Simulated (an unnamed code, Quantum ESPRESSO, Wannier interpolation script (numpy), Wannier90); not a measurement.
# MnGa in the unnamed code and in Quantum ESPRESSO with Wannier90, part 2 of 2

The same cell of MnGa goes through two programs. Which numbers are robust?

unnamed code, and Quantum ESPRESSO with Wannier90; PBE, plane waves, spinors with spin–orbit coupling; Wannier interpolation.

So far. Step 4 (Berry-phase sums): On the meshes from coarse to fine the spin Hall component z:xy at 100 K reads -16, -21 and -34 (hbar/e) S/cm. The last step changes it by about 38 %, so the sum is not converged. Step 5 (SCF on spinors, Quantum ESPRESSO): The run ends ferromagnetic, in the typed pattern.

## 6. Non-self-consistent run

Level of this step: PBE plane-wave DFT on spinors with spin-orbit coupling, PseudoDojo norm-conserving fully relativistic potentials (Quantum ESPRESSO).

This interface needs every point of a uniform mesh, without symmetry, and many empty states for the outer window.

File nscf.in:

```
&control
  calculation = 'nscf', prefix = 'w', outdir = './tmp', pseudo_dir = './pseudo', verbosity = 'low'
/
&system
  ibrav = 0, nat = 2, ntyp = 2
  ecutwfc = 82
  occupations = 'smearing', smearing = 'fd', degauss = 0.003675
  nbnd = 72
  noncolin = .true., lspinorb = .true.
  starting_magnetization(1) = 0.350, angle1(1) = 0.0000, angle2(1) = 0.0000
  nosym = .true., noinv = .true.
/
&electrons
  conv_thr = 1e-09, mixing_beta = 0.4, mixing_mode = 'plain', electron_maxstep = 100, diago_full_acc = .true.
/
CELL_PARAMETERS angstrom
 2.74740430 0.00000000 0.00000000
 -1.37370215 2.37932191 0.00000000
 0.00000000 0.00000000 4.11883800
ATOMIC_SPECIES
 Mn 1.0 Mn.upf
 Ga 1.0 Ga.upf
ATOMIC_POSITIONS crystal
 Mn 0.00000000 0.00000000 0.00000000
 Ga 0.33333333 0.66666667 0.50000000
K_POINTS crystal
144
 0.0000000000 0.0000000000 0.0000000000 0.00694444
 0.0000000000 0.0000000000 0.2500000000 0.00694444
 0.0000000000 0.0000000000 0.5000000000 0.00694444
 ... (the rest of the uniform mesh)
```

Launch:

```bash
> OMP_NUM_THREADS=1 mpirun -n 2 pw.x -nk 2 -in nscf.in > nscf.out
```

What it wrote:

```text
[excerpt: banner, timings and solver notes left out]
[banner, memory and clock lines left out]
     bravais-lattice index     =            0
     lattice parameter (alat)  =       5.1918  a.u.
     unit-cell volume          =     181.6967 (a.u.)^3
     number of atoms/cell      =            2
     number of atomic types    =            2
     number of electrons       =        28.00
     number of Kohn-Sham states=           72
     kinetic-energy cutoff     =      82.0000  Ry
     charge density cutoff     =     328.0000  Ry
[...]
new r_m :   0.3903 (alat units)  2.0263 (a.u.) for type    2
     The potential is recalculated from file :
     ./tmp/w.save/charge-density
     Starting wfcs are   38 randomized atomic wfcs +   34 random wfcs
     Band Structure Calculation
     End of band structure calculation
     Number of k-points >= 100: set verbosity='high' to print the bands.
     the Fermi energy is    15.9741 ev
     (compare with:    15.9115 eV, computed in scf)
     XML data file, pseudopotentials, collected wavefunctions
```

## 7. The interface to Wannier90

Overlaps between neighbouring points give spreads and the position operator; the spin matrices serve the spin current.

File pw2wan.in:

```
&inputpp
  outdir = './tmp', prefix = 'w', seedname = 'w'
  write_mmn = .true., write_amn = .true., write_spn = .true., spn_formatted = .true.
/
```

Launch:

```bash
> OMP_NUM_THREADS=1 mpirun -n 2 pw2wannier90.x -in pw2wan.in > pw2wannier90.out
```

What it wrote:

```text
[excerpt: banner, timings and solver notes left out]
[banner, memory and clock lines left out]
     Reading nscf_save data
     ./tmp/w.save/
     IMPORTANT: XC functional enforced from input :
     Exchange-correlation= PBE
                           (   1   4   3   4   0   0   0)
     Any further DFT definition will be discarded
     Please, verify this is what you really want
     Reading collected, re-writing distributed wavefunctions
      Spin CASE ( non-collinear )
  Wannier mode is: standalone
  -----------------
  *** Reading nnkp
  -----------------
[...]
0.000000    0.000000    0.000000  1  1  1    1.000000
[... cut ...]
  *** Compute  A projections
  Number of local k points =      144
  AMN calculated
  ---------------
  *** Compute  M
  ---------------
  Number of local k points =      144
  MMN calculated
  ------------------
  *** Compute  Spin
  ------------------
  Number of local k points =      144
  SPIN calculated
  *** Orbital terms are not computed
  *** SHC terms are not computed
  ----------------
  *** Write bands
  ----------------
  *** Plot info is not printed
  *** Parity info is not printed
  ------------
  *** Stop pp
  ------------
     Internal routines:
     Internal routines:
```

## 8. Wannier90

The subspace is chosen for smoothness across the zone with the frozen states kept; with no localisation steps the functions are the projections of the trial orbitals on that subspace.

File w.win:

```
num_wann = 26
num_bands = 54
exclude_bands = 1-18
dis_win_max = 45.59
dis_froz_max = 18.91
dis_num_iter = 100
dis_conv_tol = 1e-7
dis_mix_ratio = 0.8
num_iter = 0
conv_tol = 1e-6
conv_window = 4
num_print_cycles = 50
guiding_centres = true
spinors = true
spn_formatted = true
write_u_matrices = true
begin projections
f=0.000000,0.000000,0.000000:s;p;d
f=0.333333,0.666667,0.500000:s;p
end projections
begin unit_cell_cart
ang
 2.74740430 0.00000000 0.00000000
 -1.37370215 2.37932191 0.00000000
 0.00000000 0.00000000 4.11883800
end unit_cell_cart
begin atoms_frac
Mn 0.00000000 0.00000000 0.00000000
Ga 0.33333333 0.66666667 0.50000000
end atoms_frac
mp_grid = 6 6 4
begin kpoints
 0.0000000000 0.0000000000 0.0000000000
 0.0000000000 0.0000000000 0.2500000000
 0.0000000000 0.0000000000 0.5000000000
 ... (the rest of the uniform mesh)
end kpoints
```

Launch:

```bash
> OMP_NUM_THREADS=1 mpirun -n 2 wannier90.x w > wannier90.out
```

What it wrote:

```text
[excerpt: banners, tables of k-points and intermediate centres left out]
                                    SYSTEM
                                    ------
                              Lattice Vectors (Ang)
                    a_1     2.747404   0.000000   0.000000
                    a_2    -1.373702   2.379322   0.000000
                    a_3     0.000000   0.000000   4.118838
                   Unit Cell Volume:      26.92468  (Ang^3)
                        Reciprocal-Space Vectors (Ang^-1)
                    b_1     2.286953   1.320373  -0.000000
[...]
 All done: wannier90 exiting
```

Wannier90's subspace iteration was stopped at its cap, which is common practice; the check of the interpolation is the first test of the model.

This step gave:

```yaml
gauge_invariant_spread: 22.98 Å²
diagonal_spread: 0.4601 Å²
off_diagonal_spread: 17.22 Å²
total_spread: 40.66 Å²
```

Interpolated by postw90 (geninterp) along a path through the zone, the model misses the run's bands near the Fermi energy by 12 meV r.m.s. (103 meV at most).

## 9. Sums over the zone

The same sums are made on Wannier90's model.

A script takes Wannier90's subspace and gauge as they are, with no iterations of its own, and reads the exact spin matrices. Pairs of states closer than 0.02 eV are damped in the spin and orbital sums (the key broadening serves the optics alone). Meshes are rounded to multiples of the Wannier mesh, and the results are averaged over the point group, which imposes its zeros and equalities. Vectors are given as (σ_yz, σ_zx, σ_xy). The axis is that of the majority spin, which the programs print as a positive magnetization (up less down electrons); the magnetic moment of electrons points against their spin, so papers that count along it give the other sign.

File berry.in:

```
seed = w
model = wannier90
reduce_mesh = true
fermi_energy = 15.91147
temperature = 100
threads = 2
electrons = 10
moments = 0.000 0.000 2.204  -0.000 0.000 -0.088
meshes = 24 24 16  54 54 36  84 84 56
outer_window = 4.42 45.59
frozen_window = 4.42 18.91
broadening = 0.2
plane = -0.0 -0.5 -0.5  0 1 0  0 0 1
plane_points = 61
node_window = 0.2
node_mesh = 14
```

Launch:

```bash
> python berry.py berry.in
```

What it wrote:

```text
Wannier interpolation of Berry-phase quantities

 bands 54, functions 26, k-points 144 (6 6 4), neighbours 8
 states in the outer window: 34 to 53; frozen: 13 to 16
 subspace: Omega_I = 22.9833 A^2 [...]; least singular value of the projections 1.54e-01; [...]; share on the trial orbitals 0.9722
 total spread 40.6644 A^2
   n      centre (A)                     spread (A^2)
   1    0.0000    0.0000    0.0000     2.2281
   2    0.0000    0.0000    0.0000     2.3483
   3    0.0000    0.0000    0.0000     2.4692
   4    0.0000    0.0000    0.0000     2.5831
   5    0.0000   -0.1211    0.0000     2.5834
   6    0.0000   -0.1860    0.0000     2.8440
[...]
sums are averaged over 12 operations of the point group (6 with time reversal)
 Fermi level of the model for 10 electrons at 100 K: 15.9314 eV (+20 meV from the typed one)
 model ready after 8 s

 anomalous Hall conductivity at the Fermi level (S/cm)
   mesh            T = 0: yz          zx          xy    |  T: yz          zx          xy       seconds   points summed
   24   24   16          0.0         0.0      -318.8  |         0.0         0.0      -347.1       6.7      9216
   54   54   36          0.0         0.0      -267.9  |         0.0         0.0      -286.3       9.5     13680
   84   84   56          0.0         0.0      -294.5  |         0.0         0.0      -283.7      30.6     46080
 mesh 24 24 16: spin Hall z:xy x:yz y:zx     -26.1       0.6      80.2; orbital    2126.2    1455.0    1975.7; Nernst   0.000   0.000  -0.078
 mesh 54 54 36: spin Hall z:xy x:yz y:zx     -36.5      -2.5      23.9; orbital    2211.4    1427.1    1992.2; Nernst   0.000   0.000   0.164
 mesh 84 84 56: spin Hall z:xy x:yz y:zx     -35.0     -22.8      29.6; orbital    2152.8    1437.5    1974.7; Nernst   0.000   0.000   0.669
 largest part removed by the averaging on the shifted mesh 24 24 16 (noise of model and mesh): ahc 19, shc 54, ohc 48

 at the Fermi level, T = 100 K: states below 9.998, density of states 2.056 /eV a cell
 anomalous Nernst conductivity yz zx xy (A/(m K)):     0.000     0.000     0.669
 plasma energies xx yy zz (eV):    4.472    4.472    5.487
 spin moment of the model (muB):    0.000    0.000    2.113
 orbital moment about the atoms (muB):   0.0000   0.0000   0.0269
 spin Hall conductivity ((hbar/e) S/cm); rows current, columns field
   x         0.0        0.0        0.0
             0.0        0.0      -22.8
             0.0      -29.6        0.0
   y         0.0        0.0       22.8
             0.0        0.0        0.0
            29.6        0.0        0.0
   z         0.0      -35.0        0.0
            35.0        0.0        0.0
             0.0        0.0        0.0
 orbital (atom-centred) Hall conductivity ((hbar/e) S/cm); rows current, columns field
   x         0.0        0.0        0.0
             0.0        0.0     1437.5
             0.0    -1974.7        0.0
   y         0.0        0.0    -1437.5
             0.0        0.0        0.0
          1974.7        0.0        0.0
   z         0.0     2152.8        0.0
         -2152.8        0.0        0.0
             0.0        0.0        0.0
[...]
curvature map on 61 x 61 points: largest |Omega| x y z (A^2)       13.7       68.2       92.8

 touching points of neighbouring bands within 0.2 eV: 17 found (7 s; the search isn't exhaustive)
    k (fractional)              lower band  E-EF (eV)  Chern number
  -0.2814  -0.2793   0.1380       10       0.143 line or unresolved
  -0.2814  -0.4393   0.1380       10       0.143 line or unresolved
  -0.4428  -0.2786   0.1428       10       0.145 line or unresolved
  -0.2814  -0.2793  -0.1380       10       0.143 line or unresolved
   0.2442  -0.4885  -0.2811       10      -0.004 line or unresolved
  -0.4884   0.2442  -0.2816       10      -0.006 line or unresolved
   0.2442   0.2443  -0.2811       10      -0.004 line or unresolved
  -0.2814  -0.4393  -0.1380       10       0.143 line or unresolved
   0.2442  -0.4885   0.2811       10      -0.004 line or unresolved
  -0.4428  -0.2786  -0.1428       10       0.145 line or unresolved
   0.1993   0.1993   0.4811       10       0.157       -1
  -0.4884   0.2442   0.2816       10      -0.006 line or unresolved
   0.0031   0.3613  -0.2804       10      -0.142 line or unresolved
   0.3613   0.0031  -0.2804       10      -0.142 line or unresolved
   0.2442   0.2443   0.2811       10      -0.004 line or unresolved
  -0.3644   0.3613  -0.2804       10      -0.142 line or unresolved
   0.3613  -0.3644  -0.2804       10      -0.142 line or unresolved

 done after 65 s
```

The job ended after 66 s (2 threads; peak memory 0.38 GiB).

The model follows the run's bands within 1.5 eV of the Fermi energy to 12 meV r.m.s. and 103 meV at worst, inside the 50 and 400 meV that were set as limits.

On the meshes from coarse to fine the Hall conductivity along the spin axis at 100 K reads -347, -286 and -284 S/cm. The last step changes it by under 1 %.

On the meshes from coarse to fine the spin Hall component z:xy at 100 K reads -26, -36 and -35 (hbar/e) S/cm. The last step changes it by about 4 %.

## 10. Side by side

Potentials: norm-conserving in the unnamed code, norm-conserving in Quantum ESPRESSO (the same PseudoDojo files). Cutoffs 1040 and 1115.7 eV, self-consistent meshes 9×9×5 and 9×9×5, smearing 0.05 and 0.05 eV.

```
                                              quantity  unnamed  Quantum ESPRESSO
          Hall conductivity along the spin axis (S/cm)     -297              -284
                spin Hall conductivity ((hbar/e) S/cm)      -34               -35
miss along the path near the Fermi energy, r.m.s. (eV)  0.01288             0.012
```

The runs together. The anomalous Hall conductivity by shift of the Fermi energy, zero at the neutral filling:

```
shift of the Fermi energy (eV)  unnamed (S/cm)  Quantum ESPRESSO (S/cm)
                         -1.50            776                      776
                         -1.35            584                      396
                         -1.20           67.7                      6.2
                         -1.05           -249                     -164
                         -0.95           -224                     -172
                         -0.80           -493                     -474
                         -0.65           -154                     -148
                         -0.50           -230                     -242
                         -0.35           -134                     -185
                         -0.20           -215                     -202
                         -0.05           -244                     -240
                          0.00           -297                     -284
                          0.05           -353                     -392
                          0.20           -299                     -295
                          0.35           -677                     -678
                          0.50          -1193                    -1164
                          0.65           -580                     -537
                          0.80           -184                     -203
                          0.95           -177                     -182
                          1.05           -192                     -200
                          1.20           -246                     -269
                          1.35           -345                     -272
                          1.50           -248                     -227
```

## 11. By hand

The volume an atom is 13.46 Å³, and its cube root, d = 2.38 Å, serves as a length scale. One conductance quantum over that length gives (e²/h)/d = 3.874×10⁻⁵ S / 2.38×10⁻⁸ cm = 1628 S/cm. The computed -284 S/cm is -0.17 of that. For a sample with a resistivity of 50 μΩ cm (σ = 2×10⁴ S/cm, a value assumed for the example) the Hall angle would be -284/20000 = -1.4 %.

## 12. What came out

| Property | Result |
| --- | --- |
| Hall conductivity along the spin axis, the unnamed code | -297 S/cm |
| Hall conductivity along the spin axis, Quantum ESPRESSO | -284 S/cm |
| spin Hall conductivity, the unnamed code | -34 (hbar/e) S/cm |
| spin Hall conductivity, Quantum ESPRESSO | -35 (hbar/e) S/cm |

**Reading.** The Hall conductivities, -297 and -284, differ by 4.4 % of the larger. At the Fermi energy the spin Hall values are small in both programs, -34 and -35. In doubt for the unnamed code: the spin Hall value (not converged in the mesh; on the coarsest mesh the averaging over the point group removed a part that isn't small against it). A shift of the Fermi energy by ±0.1 eV moves the largest component of the unnamed-code model between -560 and -244 S/cm, so doping, disorder or another functional can change it much. Leaving out the off-diagonal position elements (the tight-binding limit) moves the Hall vector by 3.0 %. In doubt for Quantum ESPRESSO: the spin Hall value (on the coarsest mesh the averaging over the point group removed a part that isn't small against it). Over the scan the two curves (xy) lie furthest apart at a shift of -1.35 eV (584 against 396), which is 16 % of the larger curve's peak; it is a single point of the scan and may be an artefact of the mesh. Both models are summed by one script on like meshes, so this tests the states and the Wannier functions, not the sum. The spin operators differ too: projected for the unnamed code, exact for Quantum ESPRESSO. postw90, at 0 K, on coarse meshes and at the typed Fermi energy, gives a Hall vector of (0, 0, -212) S/cm on 18×18×12 and a spin Hall component z:xy of -38.2 on 18×18×12; sums at 0 K on such meshes scatter, so these are rough checks. The self-consistent runs give net moments of 2.10 and 2.09 μB a cell. In the results only the spin Hall component with the spin along the moments is given; where spin–orbit splittings are small, it also hangs on the damping of close pairs (0.02 eV here). Only the intrinsic part is computed; wherever there are carriers, scattering adds side-jump and skew parts of either sign. The typed magnetic state was kept; it was not shown to be the lowest, and a real sample may order otherwise. The cell comes from a database of computed structures and need not be a phase that has been made.

[Logs and program files are shortened in this print: banners, set-up blocks, solver, clock and traceback lines can be left out without a mark of their own.]

[Logs are printed without paths, hosts, clocks, repeated set-up lines and the standing remarks that a program may print on its own settings, such as how far it seeks lower states.]

[Hosts, paths, dates, database ids (printed as entryN), source tags and the programs' standing remarks are cut or masked in the printed files.]

[Where a cell is said to come from a database of computed structures, the database is the Materials Project.]

[Lattice constants of own cells that a recipe calls measured were typed without a cited source.]

[This study's Quantum ESPRESSO runs used version 7.5.]
